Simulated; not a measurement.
# One crystal, many levels of theory: LaNbO4 (C2/c), part 2 of 2

What gap does each level of theory give for LaNbO4 (C2/c), and in what time?

Density functionals, hybrids and G0W0, plane waves, PAW. Known limits of the many-body steps: finite bands, screening cutoff and k mesh; no spin-orbit coupling in G0W0.

So far. Step 5 (PBE0 on the 4×4×4 mesh): Over mesh and listed points the gap is 5.997 eV, from k = Γ to k = (-0.500, 0.500, 0.000). The least direct gap found is 6.152 eV, at k = (-0.500, 0.500, 0.000). PBE0 against HSE06: 5.997 − 5.235 = +0.762 eV, with the same mesh, files and cutoff, and both edges at the same k points. Step 6 (G0W0@LDA, 4×4×4 mesh, 763 empty bands, screening to 160 …): Over all 24 irreducible mesh points the G0W0 gap is 5.364 eV, from k = Γ to k = (-0.500, -0.500, 0.000).

In doubt: masses and optical values from hybrid runs of this build are listed as unsure (steps 7, 8), which bears on the screening that GW takes from such a start.

## (7) G0W0@HSE06, 4×4×4 mesh, 355 empty bands, screening to 96 eV

This step: G0W0 on HSE06, plane waves, PAW.

Contents of input.yaml:

```yaml
crystal:
  lattice:
    - [3.6708003299, -5.7595, 0.0]
    - [3.6708003299, 5.7595, 0.0]
    - [-3.4059400324, 0.0, 3.931042379]
  atoms:
    - { symbol: La, position: [0.6299844719, 0.3700155281, 0.25] }
    - { symbol: La, position: [0.3700155281, 0.6299844719, 0.75] }
    - { symbol: Nb, position: [0.1021045416, 0.8978954584, 0.25] }
    - { symbol: Nb, position: [0.8978954584, 0.1021045416, 0.75] }
    - { symbol: O, position: [0.0552478889, 0.6492337013, 0.3415243402] }
    - { symbol: O, position: [0.3507662987, 0.9447521111, 0.1584756598] }
    - { symbol: O, position: [0.9447521111, 0.3507662987, 0.6584756598] }
    - { symbol: O, position: [0.6492337013, 0.0552478889, 0.8415243402] }
    - { symbol: O, position: [0.7953590848, 0.7316029856, 0.8130016407] }
    - { symbol: O, position: [0.2683970144, 0.2046409152, 0.6869983593] }
    - { symbol: O, position: [0.2046409152, 0.2683970144, 0.1869983593] }
    - { symbol: O, position: [0.7316029856, 0.7953590848, 0.3130016407] }
kpoints:
  mp_grid: { grid: [4, 4, 4] }
hamiltonian:
  xc: hse06
scf:
  occupations: { method: fixed }
gw:
  n_empty_bands: 355
  ecut_chi: 96
  qp_bands: [v4, c4]
  qp_kpoints: band_edges
  screening: { model: contour_deformation }
```

Run with:

```sh
dft run input.yaml --threads 24 --pin off --max-ram 82944MiB --backend cuda --events-out ev --progress --plain --runs-dir out --devices 1 --max-vram 78GiB
```

Numbers of over 12 decimals in the logs are rounded to 6 here.

The log of the run:

```text
GPUs: using 1 of 1 available (devices: 1).
[...]
Crystal: 12 atoms, lattice volume = 166.220 Å³
Basis set: ecut = 420 eV, 3257 PW (Γ)
Bands: 60, of which v1, the nominal top of the filled ones, is band 48 counted from 1 (47 counted from 0)
Symmetry: 4 space group operations
[...]
k-points: 24 of 64
[...]
17    49     13.5316   -12.6597    -4.5189   -18.1106  0.8173    14.4707    14.4636  root
    17    50     13.8043   -13.4703    -4.5348   -19.0324  0.8115    14.8407    14.8316  root
    17    51     13.9763   -13.2943    -4.6095   -18.9624  0.8143    15.0442    15.0348  root
[...]
23    49     13.5218   -12.7336    -4.5368   -18.2111  0.8166    14.4696    14.4624  root
    23    50     13.5218   -12.7336    -4.5368   -18.2111  0.8166    14.4696    14.4624  root
    23    51     14.1988   -13.8631    -4.5490   -19.5169  0.8107    15.3140    15.3035  root
    23    52     14.1988   -13.8631    -4.5490   -19.5169  0.8107    15.3140    15.3035  root
```

Elapsed: 68 s, on 1 × NVIDIA GB200 (shared by 2 runs) with 24 threads of Arm Neoverse V2, shared host; peak memory 3.1 GiB.

This step gave:

* bands summed: 403
* RPA ε∞ on this mesh (eigenvalues): 3.576, 3.649, 3.919
* plane waves in the screening matrix: 357
* G0W0 gap over the corrected points: 5.745 eV
* k of the valence top: 0, 0, 0
* k of the conduction bottom: -0.5, -0.5, 0
* starting gap on the mesh: 5.235 eV
* Z at the valence top: 0.7853
* Z at the conduction bottom: 0.8283
* least direct G0W0 gap over the corrected points: 5.905 eV

Over all 24 irreducible mesh points the G0W0 gap is 5.745 eV, from k = Γ to k = (-0.500, -0.500, 0.000). The HSE06 gap of this run on the mesh is 5.235 eV. The two states that bound the G0W0 gap lie that far apart at the start, so the correction of the gap is 5.745 − 5.235 = +0.510 eV. G0W0@HSE06 against G0W0@LDA with 403 bands (a further run, in the table below): 5.745 − 5.310 = +0.435 eV, with the same mesh, files and cutoffs, and both edges at the same k points.

## (8) G0W0@PBE0, 4×4×4 mesh, 355 empty bands, screening to 96 eV

This step: G0W0 on PBE0, plane waves, PAW.

input.yaml, as its differences from that of step 7:

```diff
@@ -21,3 +21,3 @@
 hamiltonian:
-  xc: hse06
+  xc: pbe0
 scf:
```

The log of the run:

```text
GPUs: using 1 of 1 available (devices: 1).
[...]
Crystal: 12 atoms, lattice volume = 166.220 Å³
Basis set: ecut = 420 eV, 3257 PW (Γ)
Bands: 60, of which v1, the nominal top of the filled ones, is band 48 counted from 1 (47 counted from 0)
Symmetry: 4 space group operations
[...]
k-points: 24 of 64
[...]
17    49     13.9114   -12.6243    -4.3915   -17.6799  0.8275    14.5785    14.5755  root
    17    50     14.1885   -13.4385    -4.4030   -18.6018  0.8221    14.9530    14.9488  root
    17    51     14.3589   -13.2552    -4.4782   -18.5245  0.8247    15.1544    15.1500  root
[...]
23    49     13.9011   -12.7016    -4.4089   -17.7844  0.8269    14.5782    14.5750  root
    23    50     13.9011   -12.7016    -4.4089   -17.7844  0.8269    14.5782    14.5750  root
    23    51     14.5853   -13.8357    -4.4163   -19.0895  0.8213    15.4279    15.4228  root
    23    52     14.5853   -13.8357    -4.4163   -19.0895  0.8213    15.4279    15.4228  root
```

The job ended after 59 s (1 × NVIDIA GB200 (shared by 2 runs) with 24 threads; peak memory 3.1 GiB; 3.5 min of CPU time).

Numbers from this step:

* bands summed: 403
* RPA ε∞ on this mesh (eigenvalues): 3.407, 3.473, 3.713
* plane waves in the screening matrix: 357
* G0W0 gap over the corrected points: 5.968 eV
* k of the valence top: 0, 0, 0
* k of the conduction bottom: -0.5, -0.5, 0
* starting gap on the mesh: 5.997 eV
* Z at the valence top: 0.7964
* Z at the conduction bottom: 0.8377
* least direct G0W0 gap over the corrected points: 6.129 eV

Over all 24 irreducible mesh points the G0W0 gap is 5.968 eV, from k = Γ to k = (-0.500, -0.500, 0.000). The PBE0 gap of this run on the mesh is 5.997 eV. The two states that bound the G0W0 gap lie that far apart at the start, so the correction of the gap is 5.968 − 5.997 = −0.029 eV. G0W0@PBE0 against G0W0@HSE06 with 403 bands: 5.968 − 5.745 = +0.223 eV, with the same mesh, files and cutoffs, and both edges at the same k points.

## (9) All levels together

Each gap is the least one over the points named; times are wall times on shared hosts, not benchmarks. A G0W0 time includes the run's own self-consistent start. Runs with listed points see these and the mesh alone, so an edge that moves elsewhere is missed. Rows marked * are further runs, not shown as steps, whose inputs differ from the G0W0 step on the same start in the columns given; solver thresholds can differ too. Symmetry makes (-0.500, 0.500, 0.000) and (-0.500, -0.500, 0.000) one point.

| level | mesh | files, cutoff | bands summed, screening | points | gap (eV) | valence top | conduction bottom | least direct gap (eV) | time |
| --- | --- | --- | --- | --- | --- | --- | --- | --- | --- |
| LDA | 6×6×6 | soft_2 PAW, 420 eV | - | mesh and path | 3.660 | Γ | (-0.500, 0.500, 0.000) | 3.820 | 1.8 s |
| LDA+SOC | 6×6×6 | soft_2 PAW, 420 eV | - | mesh and listed points | 3.660 | Γ | (-0.500, 0.500, 0.000) | 3.818 | 4 s |
| HSE06 | 4×4×4 | soft_2 PAW, 420 eV | - | mesh and listed points | 5.235 | Γ | (-0.500, 0.500, 0.000) | 5.394 | 15 s |
| PBE0 | 4×4×4 | soft_2 PAW, 420 eV | - | mesh and listed points | 5.997 | Γ | (-0.500, 0.500, 0.000) | 6.152 | 14 s |
| G0W0@LDA* | 4×4×4 | soft_2 PAW, 420 eV | 173, 48 eV | all 24 irreducible mesh points | 5.530 | Γ | (-0.500, -0.500, 0.000) | 5.673 | 11 s |
| G0W0@LDA* | 4×4×4 | soft_2 PAW, 420 eV | 403, 96 eV | all 24 irreducible mesh points | 5.310 | Γ | (-0.500, -0.500, 0.000) | 5.456 | 21 s |
| G0W0@LDA | 4×4×4 | soft_2 PAW, 420 eV | 811, 160 eV | all 24 irreducible mesh points | 5.364 | Γ | (-0.500, -0.500, 0.000) | 5.509 | 61 s |
| G0W0@LDA* | 2×2×2 | soft_2 PAW, 420 eV | 403, 96 eV | all 6 irreducible mesh points | 5.311 | Γ | (-0.500, -0.500, 0.000) | 5.462 | 2.8 s |
| G0W0@HSE06 | 4×4×4 | soft_2 PAW, 420 eV | 403, 96 eV | all 24 irreducible mesh points | 5.745 | Γ | (-0.500, -0.500, 0.000) | 5.905 | 68 s |
| G0W0@PBE0 | 4×4×4 | soft_2 PAW, 420 eV | 403, 96 eV | all 24 irreducible mesh points | 5.968 | Γ | (-0.500, -0.500, 0.000) | 6.129 | 59 s |

Computed less measured, in eV, for the reports listed at the start; nothing is added to the computed values:

| row | computed (eV) | 4.35 eV (2023) |
| --- | --- | --- |
| LDA, gap | 3.660 | −0.690 |
| LDA+SOC, gap | 3.660 | −0.690 |
| HSE06, gap | 5.235 | +0.885 |
| PBE0, gap | 5.997 | +1.647 |
| G0W0@LDA (811 bands, 4×4×4), gap | 5.364 | +1.014 |
| G0W0@HSE06, gap | 5.745 | +1.395 |
| G0W0@PBE0, gap | 5.968 | +1.618 |
| G0W0@LDA (811 bands, 4×4×4), least direct gap | 5.509 | +1.159 |
| G0W0@HSE06, least direct gap | 5.905 | +1.555 |
| G0W0@PBE0, least direct gap | 6.129 | +1.779 |

## (10) Results

```yaml
lda_over_mesh_and_path: 3.660 eV
lda_soc_over_mesh_and_listed_points: 3.660 eV
hse06_over_mesh_and_listed_points: 5.235 eV
pbe0_over_mesh_and_listed_points: 5.997 eV
g0w0_lda_811_bands_4x4x4_over_all_24_irreducible_mesh_points: 5.364 eV
g0w0_hse06_over_all_24_irreducible_mesh_points: 5.745 eV
g0w0_pbe0_over_all_24_irreducible_mesh_points: 5.968 eV
known_limits: finite bands, screening cutoff and k mesh; no spin-orbit coupling in G0W0
```

The rows run from 3.660 eV (LDA) to 5.997 eV (PBE0). They differ in mesh, bands and screening cutoff of G0W0 and the points over which the gap was sought as well as in level, so only pairs that share these are like for like. LDA+SOC against LDA: 3.660 − 3.660 = +0.000 eV, with the same mesh, set of files (read in its fully relativistic form for the spin-orbit run) and cutoff, and both edges at the same k points. The spin-orbit run sees mesh and listed points alone, so its gap is an upper bound: the coupling can move an edge off these points, and the change over the zone, its sign included where it is small, is not known. PBE0 against HSE06: 5.997 − 5.235 = +0.762 eV, with the same mesh, files and cutoff, and both edges at the same k points. G0W0@HSE06 against G0W0@LDA with 403 bands: 5.745 − 5.310 = +0.435 eV, with the same mesh, files and cutoffs, and both edges at the same k points. G0W0@PBE0 against G0W0@HSE06 with 403 bands: 5.968 − 5.745 = +0.223 eV, with the same mesh, files and cutoffs, and both edges at the same k points. G0W0@LDA (811 bands, 4×4×4) moves the gap of its own start on the mesh by 5.364 − 3.660 = +1.704 eV, between the same two levels. Both edges that LDA shows over mesh and path lie at k points where levels were corrected. Levels at other points were not corrected, so a lower G0W0 gap elsewhere in the zone is not ruled out. G0W0@HSE06 moves the gap of its own start on the mesh by 5.745 − 5.235 = +0.510 eV, between the same two levels. Both edges that HSE06 shows over mesh and listed points lie at k points where levels were corrected. Levels at other points were not corrected, so a lower G0W0 gap elsewhere in the zone is not ruled out. G0W0@PBE0 moves the gap of its own start on the mesh by 5.968 − 5.997 = −0.029 eV, between the same two levels. Both edges that PBE0 shows over mesh and listed points lie at k points where levels were corrected. Levels at other points were not corrected, so a lower G0W0 gap elsewhere in the zone is not ruled out. What spin-orbit coupling does to the G0W0 levels was not computed, so no sum with the G0W0 gap is formed. Against experiment, G0W0@LDA (811 bands, 4×4×4) at 5.364 eV lies +1.014 eV from 4.35 eV (2023). The differences hold parts that these runs do not separate: finite bands, cutoffs and mesh, points of the zone that were not corrected, the start of G0W0, spin-orbit coupling missing from it, static nuclei, no electron-hole attraction, and what each experiment reads as the gap. How much each gives is not known from the steps shown. For G0W0@LDA: from 173 bands and 48 eV to 811 bands and 160 eV the gap moves by 5.364 − 5.530 = −0.166 eV (rung by rung 5.530, 5.310, 5.364 eV); bands and screening cutoff rise together, so their parts are not told apart. The gap turns back along the series (5.530, 5.310, 5.364 eV), so no line is drawn and the limit is not known. The other G0W0 rows are shown at one basis each (403 bands), so their distance from the limit is not known here. With the 2×2×2 mesh in place of the 4×4×4 mesh and all else as in the G0W0@LDA row with 403 bands, the gap differs by 5.311 − 5.310 = +0.001 eV, and that of the start by 3.657 − 3.660 = −0.003 eV. For G0W0@LDA (811 bands, 4×4×4): the program marks 1 of the 192 corrected levels as in doubt (energies apart), neither edge state among them. The G0W0 runs are scalar-relativistic. The cell holds La; where the f levels lie against the gap was not analysed here. G0W0@LDA runs of this series with other atomic data on the same mesh, not shown as steps, give 5.306 eV (hard PAW, 930 eV, 403 bands, screening to 96 eV; the table's row with the same empty bands and screening cutoff has 5.310 eV); where bands and cutoffs differ too, the part of the files is not isolated.

[Paths, hosts, dates, memory and timing lines, banners, echoed tables and standing remarks are left out of the program output.]

[Logs are printed without paths, hosts, clocks, repeated set-up lines and the standing remarks that a program may print on its own settings, such as how far it seeks lower states.]

[Runs of the session that timed out or met a known fault of the program may be left out.]

[Cells called generated may have been cut or substituted from an entry of the Crystallography Open Database or the Materials Project.]

[Hosts, paths, dates, database ids (printed as entryN), source tags and the programs' standing remarks are cut or masked in the printed files.]

[Where an RPA ε∞ is given, it is that of the G0W0 mesh and is not shown converged in it. Names of k-points follow the symmetry that the program found, which can be lower than the space group named. Band edges on a path are those of the sampled points; other points can move an edge, and change direct to indirect where valleys lie close.]

[Hybrid gaps are those of their k-mesh and are not shown converged in it.]
